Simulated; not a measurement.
# P (layers cut from the bulk crystal): a many-body input that goes wrong, and its mend

Aim: the G0W0 gap of P (layers cut from the bulk crystal). The first input has a fault.

Calculated with an electronic-structure code; G0W0 on PBE, plane waves, PAW.

### Step 1. The structure

The cell holds 4 atoms: 4 P. Its edges and angles: a = 4.440 Å, b = 3.297 Å, c = 27.400 Å, α = 90.0°, β = 90.0°, γ = 90.0°. It derives from P. Vacuum lies along c.

Structure file:

```cif
data_structure
_symmetry_space_group_name_H-M 'P 1'
_symmetry_Int_Tables_number 1
_cell_length_a 4.4397
_cell_length_b 3.2973
_cell_length_c 27.4000
_cell_angle_alpha 90.000
_cell_angle_beta 90.000
_cell_angle_gamma 90.000
_cell_volume 401.11
loop_
_atom_site_label
_atom_site_type_symbol
_atom_site_fract_x
_atom_site_fract_y
_atom_site_fract_z
_atom_site_occupancy
P1 P 0.41751 0.39838 0.46128 1
P2 P 0.08249 0.89838 0.46128 1
P3 P 0.91751 0.89838 0.53872 1
P4 P 0.58249 0.39838 0.53872 1
```

The structure was relaxed with PBE-D3(BJ). The runs that relaxed it are not among those shown. The default PAW set here is soft_1. Its files were made with PBE. The Coulomb interaction is cut off across the vacuum.

### Step 2. First try

The input, input.yaml:

```yaml
crystal:
  lattice:
    - [4.4396593299, 0.0, 0.0]
    - [0.0, 3.2973472277, 0.0]
    - [0.0, 0.0, 27.4]
  atoms:
    - { symbol: P, position: [0.4175149717, 0.3983795, 0.4612761587] }
    - { symbol: P, position: [0.0824850283, 0.8983795, 0.4612761587] }
    - { symbol: P, position: [0.9175149717, 0.8983795, 0.5387238413] }
    - { symbol: P, position: [0.5824850283, 0.3983795, 0.5387238413] }
  periodic: [true, true, false]
kpoints:
  mp_grid: { grid: [4, 6, 1] }
hamiltonian:
  xc: pbe
  pseudopotentials: { kind: paw, paw: { folder: "./paw" } }
scf:
  occupations: { method: fixed }
gw:
  n_empty_bands: 2
  ecut_chi: 80
  qp_bands: [v2, c2]
  qp_kpoints: band_edges
  screening: { model: contour_deformation }
```

Started as:

```bash
> dft run input.yaml --threads 3 --pin off --max-ram 92160MiB --backend cuda --events-out ev --progress --plain --runs-dir out --devices 1 --max-vram 13GiB
```

Numbers of over 12 decimals in the logs are rounded to 6 here.

The program printed:

```text
GPUs: using 1 of 1 available (devices: 1).
Engine: dft, x86_64-unknown-linux-gnu
Pseudopotentials: kind: paw
Pseudopotential: P, paw, valence charge 5, recommended cutoff 420 eV (normal), <dir>
Functional definition: PBE
  parameter kappa = 0.804
  parameter beta = 0.066725
  exchange = pbe_x(kappa = kappa, mu = beta*pi^2/3)
  correlation = pbe_c(beta = beta)
device memory: the entry about to start is reckoned to put 1.2 GiB on a device that reports 55.1 GiB free (of which the cap on the GPU budget leaves the run 13.0 GiB)
GPU FFT provider: cuFFT
GPU libraries: cuBLAS 13.8.2, cuFFT 12.4.0, cuSOLVER 12.3.4
Crystal: 4 atoms, lattice volume = 401.111 Å³
Basis set: ecut = 420 eV, 7891 PW (Γ)
Bands: 14, of which v1, the nominal top of the filled ones, is band 10 counted from 1 (9 counted from 0)
Symmetry: 8 space group operations
Space group: Pmna (ITA 53), of the structure as read, at distance tolerance 7.4e-5 Å
k-points: 12 of 24
Non-local potential: P, projectors of the file, l = 0: 2, l = 1: 2, l = 2: 1
PAW form: soft (Blöchl's): semilocal exchange-correlation on the pseudo side does not see the compensation charge
PAW one-centre angular grid: P, 110 points (default); XC on 64 Gauss nodes
Initial density: superposition of atomic densities (neutral atoms: chi_scale 0, normalization atom)
Initial wavefunctions: pseudopotential atomic-orbital guess
GPU buffer pool allocated for 138240 grid points (all kernels)
GPU transforms: local potential and band sums: pruned to the plane-wave sphere, on 30×24×192
Functional: x = pbe(κ = 0.804, μ = 0.219515), c = pbe(β = 0.066725)
SCF iter   1: F=—  HF=-3022.824273 eV  |F-HF|=—  |Δ(HF+E_count)|=         —  Δρ=1.74e-2  dr2=9.01e-1  ethr=3.10e-3  ⟨swp⟩=8.1  Hψ=1338  notcnv=0  defer=24
preconditioner: auto → Resta (q_TF=auto, 1.655 Å⁻¹)  ε∞=1.9  [insulator: Δε(μ)=0.891 eV  Ē_g=8.949 eV  n_scr=28 (ndim 8)  ℏωp=8.3 eV  f_vac=0.742  ε∞_Penn≈1.9  vacuum switching on, ρ_ref=5.8e-3 e/Å³]
SCF iter   2: F=—  HF=-3022.647853 eV  |F-HF|=—  |Δ(HF+E_count)|=   1.76e-1  Δρ=9.03e-3  dr2=2.33e-1  ethr=3.10e-3  ⟨swp⟩=1.5  Hψ=270  notcnv=0  defer=24
SCF iter   3: F=—  HF=-3022.613241 eV  |F-HF|=—  |Δ(HF+E_count)|=   3.46e-2  Δρ=1.02e-3  dr2=5.39e-3  ethr=1.17e-3  ⟨swp⟩=3.2  Hψ=369  notcnv=0  defer=23
SCF iter   4: F=—  HF=-3022.611835 eV  |F-HF|=—  |Δ(HF+E_count)|=   1.41e-3  Δρ=5.61e-4  dr2=2.15e-3  ethr=2.70e-5  ⟨swp⟩=4.0  Hψ=463  notcnv=0  defer=24
SCF iter   5: F=—  HF=-3022.611032 eV  |F-HF|=—  |Δ(HF+E_count)|=   8.03e-4  Δρ=2.08e-4  dr2=3.03e-4  ethr=1.07e-5  ⟨swp⟩=3.2  Hψ=311  notcnv=0  defer=24
SCF iter   6: F=—  HF=-3022.610911 eV  |F-HF|=—  |Δ(HF+E_count)|=   1.21e-4  Δρ=1.76e-5  dr2=2.54e-6  ethr=1.52e-6  ⟨swp⟩=3.4  Hψ=397  notcnv=0  defer=24
SCF iter   7: F=—  HF=-3022.610911 eV  |F-HF|=—  |Δ(HF+E_count)|=   4.69e-7  Δρ=7.20e-6  dr2=4.09e-7  ethr=1.27e-8  ⟨swp⟩=3.9  Hψ=458  notcnv=0  defer=24
SCF iter   8: F=-3022.610911 eV  HF=-3022.610911 eV  |F-HF|=4.07e-8  |Δ(HF+E_count)|=   8.75e-8  Δρ=2.87e-6  dr2=5.66e-8  ethr=5.00e-10  ⟨swp⟩=13.8  Hψ=1243  notcnv=0
SCF 1 converged in 8 iterations: F = -3022.610911 eV  dr2 = 5.66e-8
[...]
device memory: the entry about to start is reckoned to put 1.3 GiB (of the 1.4 GiB reckoned in all, the device holds 0.1 GiB already) on a device that reports 55.1 GiB free (of which the cap on the GPU budget leaves the run 12.9 GiB)
NSCF: frozen V_eff on 12 k-points, pencils in batches of 32, up to order 56
[...]
device memory: the entry about to start is reckoned to put 1.2 GiB on a device that reports 55.5 GiB free (of which the cap on the GPU budget leaves the run 13.0 GiB)
NSCF: frozen V_eff on 12 k-points, pencils in batches of 32, up to order 68
G₀W₀ screening: q 1/12
[... further progress lines ...]
SCF converged after 8 iterations
Free energy (F): -3022.610911 eV
Harris-Foulkes:  -3022.610911 eV  (|F-HF|=4.07e-8)
[...]
k-point 11: bands = [... 6 lower, -9.7726, -9.7726, -6.2129, -6.2129, -2.5121, -2.5121, -0.6697, -0.6697]
--- G₀W₀: contour deformation, 6 samples at zero and on the imaginary axis and 1 off it, 24 q-points, 2 empty bands' worth ---
  eigenvalues of the whole cell's RPA ε∞ on this k-mesh (on a slab, of 1 + 4πα/V) = 1.1109, 2.4930, 6.8755; static W/v taken at q = 0 is 0.469297
  gw.qp_kpoints: band_edges: 9 of 12 stored k-points solved, in 2 passes; an edge of the gap read off the rows below is read off those points alone
    valence top: of the k-points left out ik 9 came nearest to being solved in a further pass, in band 9 (counted from 1, as in the quasiparticle table): it holds the edge there only if its correction is more favourable than any solved in that band by at least 1.067 eV; those differ by 0.353 eV
    conduction bottom: of the k-points left out ik 5 came nearest to being solved in a further pass, in band 11 (counted from 1, as in the quasiparticle table): it holds the edge there only if its correction is more favourable than any solved in that band by at least 1.336 eV; those differ by 1.062 eV
  `?` marks the rows in doubt; gw_qp.tsv's column doubts and the gw_qp event give each row's grounds
    ik  band        ε_KS         Σx   Σc(E_QP)       V_xc       Z   E_QP_lin       E_QP  E_QP is
     0     9     -6.6933   -16.9785     2.3888   -15.0183  0.6723    -6.2841    -6.2647  root
     0    10     -4.9103   -15.2525     2.0327   -13.7554  0.6789    -4.4021    -4.3746  root
     0    11     -4.1748    -7.5933    -1.5768   -11.2830  0.6928    -2.4020    -2.0619  root ?
     0    12     -3.3681    -7.8615    -1.5858   -12.3586  0.7158    -0.8165    -0.4568  root ?
     1     9     -6.6424   -14.9400     2.5462   -12.5637  0.6372    -6.4767    -6.4725  root
     1    10     -5.0577   -15.6714     2.0988   -14.0671  0.6758    -4.5873    -4.5632  root
     1    11     -3.8575    -7.5543    -1.5603   -11.3967  0.6934    -2.0001    -1.5754  root ?
     1    12     -2.8788    -8.5237    -1.6477   -13.0585  0.6994    -0.3960     0.0082  root ?
     2     9     -6.7830   -15.4596     2.5853   -13.1318  0.6302    -6.5346    -6.5254  root
     2    10     -5.8921   -15.5733     2.3040   -13.6866  0.6572    -5.4938    -5.4747  root
     2    11     -3.9360    -7.8745    -1.1954   -11.7668  0.7174    -1.7215    -1.2391  root ?
     2    12     -3.0050    -7.8596    -1.8335   -12.1846  0.6925    -0.8360    -0.5136  root ?
     3     9     -6.9400   -15.2389     2.5844   -12.9698  0.6207    -6.6372    -6.6247  root
     3    10     -6.9400   -15.2389     2.5844   -12.9698  0.6207    -6.6372    -6.6247  root
     3    11     -3.6286    -7.9423    -1.4189   -12.1672  0.7166    -1.2283    -0.8226  root ?
     3    12     -3.6286    -7.9423    -1.4189   -12.1672  0.7166    -1.2283    -0.8226  root ?
     4     9     -6.3714   -15.0118     2.3373   -13.0344  0.6386    -6.0276    -6.0116  root
     4    10     -5.4946   -15.6386     2.1688   -13.8936  0.6749    -5.0897    -5.0708  root
     4    11     -3.1621    -7.7739    -1.5470   -12.0667  0.7113    -0.8325    -0.4162  root ?
     4    12     -2.8535    -7.2609    -1.4504   -11.4189  0.7025    -0.6611    -0.1459  root ?
     6     9     -6.9527   -15.1147     2.6551   -12.6743  0.6202    -6.7460    -6.7378  root
     6    10     -6.0194   -15.4604     2.3436   -13.4860  0.6523    -5.6656    -5.6503  root
     6    11     -3.2663    -7.9713    -1.4169   -12.1694  0.7110    -0.9438    -0.4851  root ?
     6    12     -2.5997    -7.4819    -1.6207   -11.8666  0.6973    -0.2838     0.1642  root ?
     7     9     -6.3314   -15.4878     2.4885   -13.2583  0.6451    -6.0809    -6.0724  root
     7    10     -6.3314   -15.4878     2.4885   -13.2583  0.6451    -6.0809    -6.0724  root
     7    11     -3.1363    -7.8056    -1.5109   -12.1164  0.7081    -0.7805    -0.3363  root ?
     7    12     -3.1363    -7.8056    -1.5109   -12.1164  0.7081    -0.7805    -0.3363  root ?
     8     9     -5.9591   -15.6402     2.1826   -13.9805  0.6653    -5.4656    -5.4362  root
     8    10     -5.9591   -15.6402     2.1826   -13.9805  0.6653    -5.4656    -5.4362  root
     8    11     -2.8361    -9.0866    -1.3170   -13.5791  0.7177    -0.1816     0.3393  root ?
     8    12     -2.8361    -9.0866    -1.3170   -13.5791  0.7177    -0.1816     0.3393  root ?
    11     9     -6.2129   -15.4967     2.4890   -13.2445  0.6474    -5.9831    -5.9760  root
    11    10     -6.2129   -15.4967     2.4890   -13.2445  0.6474    -5.9831    -5.9760  root
    11    11     -2.5121    -7.4236    -1.5318   -11.8528  0.7003    -0.1528     0.3852  root ?
    11    12     -2.5121    -7.4236    -1.5318   -11.8528  0.7003    -0.1528     0.3852  root ?
[key lines of the parts left out:]
Fermi energy:    -4.910319 eV
```

The job ended after 17 s (1 × NVIDIA H100 80GB HBM3 (shared by 6 runs) with 3 threads of AMD EPYC 7R13 (Zen 3), shared host; peak memory 1.7 GiB; 12 s of CPU time).

Q: What is the fault?

The run ended normally, though the input holds a fault or crude settings.

The fault: two empty bands. The screening and the self-energy are sums over empty states, and two bands hold almost none of them; where the cut also splits a degenerate level, the program refuses for that.

It printed a gap of 2.31 eV, which is an artefact of the settings.

### Step 3. A better input

G0W0 replaces the xc potential by the self-energy, built once from these orbitals. Only a window of levels is corrected, while the sums run over the empty bands that the input names.

Edit input.yaml of step 2 so:

```diff
@@ -12,3 +12,3 @@
 kpoints:
-  mp_grid: { grid: [4, 6, 1] }
+  mp_grid: { grid: [6, 8, 1] }
 hamiltonian:
@@ -18,5 +18,6 @@
   occupations: { method: fixed }
+  convergence: { dr2_threshold: 1.0e-10 }
 gw:
-  n_empty_bands: 2
-  ecut_chi: 80
+  n_empty_bands: 651
+  ecut_chi: 80.0
   qp_bands: [v2, c2]
```

The program printed:

```text
GPUs: using 1 of 1 available (devices: 1).
[...]
GPU FFT provider: cuFFT
GPU libraries: cuBLAS 13.8.2, cuFFT 12.4.0, cuSOLVER 12.3.4
Crystal: 4 atoms, lattice volume = 401.111 Å³
Basis set: ecut = 420 eV, 7891 PW (Γ)
Bands: 14, of which v1, the nominal top of the filled ones, is band 10 counted from 1 (9 counted from 0)
[... 1 set-up line as in the run before ...]
[...]
k-points: 20 of 48
[...]
GPU buffer pool allocated for 138240 grid points (all kernels)
[...]
SCF iter   1: F=—  HF=-3022.838823 eV  |F-HF|=—  |Δ(HF+E_count)|=         —  Δρ=1.74e-2  dr2=8.94e-1  ethr=3.10e-3  ⟨swp⟩=8.0  Hψ=2243  notcnv=0  defer=39
[...]
SCF iter  10: F=-3022.627271 eV  HF=-3022.627271 eV  |F-HF|=1.46e-11  |Δ(HF+E_count)|=   2.10e-9  Δρ=6.90e-8  dr2=2.74e-11  ethr=1.00e-12  ⟨swp⟩=12.3  Hψ=2489  notcnv=0
SCF 1 converged in 10 iterations: F = -3022.627271 eV  dr2 = 2.74e-11
[...]
0     9     -6.7002   -16.9133     1.5187   -15.0172  0.6868    -7.0953    -7.0775  root
     0    10     -4.9183   -15.1075     0.9477   -13.7547  0.6872    -5.3447    -5.3234  root
     0    11     -4.1810    -7.7238    -3.1938   -11.2879  0.7017    -3.7940    -3.8108  root
     0    12     -3.3742    -7.9056    -3.9947   -12.3603  0.7004    -2.8836    -2.9142  root
     1     9     -6.7006   -14.8485     1.9065   -12.4396  0.6611    -7.2475    -7.2031  root
     1    10     -4.9760   -15.4868     1.0492   -14.0320  0.6852    -5.4030    -5.3816  root
     1    11     -4.0018    -7.6782    -3.2901   -11.3497  0.7007    -3.6028    -3.6204  root
     1    12     -2.4106    -8.6782    -4.2616   -13.4397  0.6772    -1.8696    -1.9106  root
[...]
19     9     -6.2207   -15.4932     1.7666   -13.2443  0.6682    -6.7388    -6.7030  root
    19    10     -6.2207   -15.4932     1.7666   -13.2443  0.6682    -6.7388    -6.7030  root
    19    11     -2.5186    -7.4329    -3.9814   -11.8556  0.6893    -2.0491    -2.0773  root
    19    12     -2.5186    -7.4329    -3.9814   -11.8556  0.6893    -2.0491    -2.0773  root
[key lines of the parts left out:]
SCF converged after 10 iterations
Free energy (F): -3022.627271 eV
Fermi energy:    -4.918342 eV
```

Wall time 83 s (1 × NVIDIA H100 80GB HBM3 (shared by 6 runs) with 3 threads); peak memory 4.1 GiB.

Numbers from this step:

```
bands summed                                 : 661
plane waves in the screening matrix          : 653
q-points in the mesh                         : 48
G0W0 gap on the mesh                         : 1.513 eV
k of the valence top                         : 0, 0, 0
k of the conduction bottom                   : 0, 0, 0
starting gap on the mesh                     : 0.7373 eV
Z at the valence top                         : 0.6872
Z at the conduction bottom                   : 0.7017
least direct G0W0 gap on the computed points : 1.513 eV
```

The gap on the mesh goes from 0.74 eV to 1.51 eV, a correction of +0.78 eV. Between the two edge states, bare exchange in place of the xc potential would open the gap by 4.92 eV, and correlation takes back 4.14 eV.

### Step 4. Results

```yaml
first_try: converged after 17 s
better_run: G0W0 gap on the mesh 1.51 eV (6×8×1 mesh, 651 empty bands, screening to 80 eV)
```

What this shows: The second run differs in: mesh and empty bands. Bands and cutoff are finite, so the gap is not at the basis limit. The miss can reach some tenths of an eV and take either sign; the mesh is an error of its own. The mesh in the plane is coarse for a sheet; gap and any exciton binding can still move on denser ones.

[Paths, hosts, dates, memory and timing lines, banners, echoed tables and standing remarks are left out of the program output.]

[Logs are printed without paths, hosts, clocks, repeated set-up lines and the standing remarks that a program may print on its own settings, such as how far it seeks lower states.]

[Runs of the session that timed out or met a known fault of the program may be left out.]

[Cells called generated may have been cut or substituted from an entry of the Crystallography Open Database or the Materials Project.]

[Hosts, paths, dates, database ids (printed as entryN), source tags and the programs' standing remarks are cut or masked in the printed files.]
